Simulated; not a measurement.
# Direct or indirect: MgBr2 sheet (P-3m1)

```
CELL_PARAMETERS angstrom
3.88419 0.00000 0.00000
1.94209 3.36380 0.00000
0.00000 0.00000 18.01000
ATOMIC_POSITIONS crystal
Br 0.66667 0.66667 0.41633
Br 0.33333 0.33333 0.58367
Mg 0.00000 0.00000 0.50000
```

Method: PBE, independent particles, without spin-orbit coupling, line width 0.15 eV (Gaussian). The band structure gives a fundamental gap of 4.76 eV. The spectrum of vertical transitions near the edge:

| E (eV) | absorbance (%), E ∥ xy |
| --- | --- |
| 4.32 | 0.00 |
| 4.44 | 0.00 |
| 4.56 | 0.08 |
| 4.68 | 0.60 |
| 4.80 | 1.65 |
| 4.92 | 2.29 |
| 5.04 | 2.37 |
| 5.16 | 2.34 |
| 5.28 | 2.34 |
| 5.40 | 2.35 |
| 5.52 | 2.35 |
| 5.64 | 2.37 |
| 5.76 | 2.43 |
| 5.88 | 2.58 |
| 6.00 | 2.90 |

(1) Is the gap direct or indirect, and about where do vertical transitions set in?

Results:

(1) Direct: the band path has its least direct gap at the fundamental one, 4.76 eV, and the curves rise from there. Lines are broadened by 0.15 eV, which spreads the edge.

Note: cells built here by substitution need not match a known phase.

Wall times of the underlying runs (PBE, MgBr2, 3 atoms, k-mesh 7×7×1, cutoff 420 eV), all on 4 threads of Arm Neoverse V2, shared host:

| run | dense mesh | wall time |
| --- | --- | --- |
| cell relaxation | – | 3.3 s |
| SCF and bands | – | 1.5 s |
| SCF and optical response | 18×18×1 | 16 s |

[Logs are printed without paths, hosts, clocks, repeated set-up lines and the standing remarks that a program may print on its own settings, such as how far it seeks lower states.]
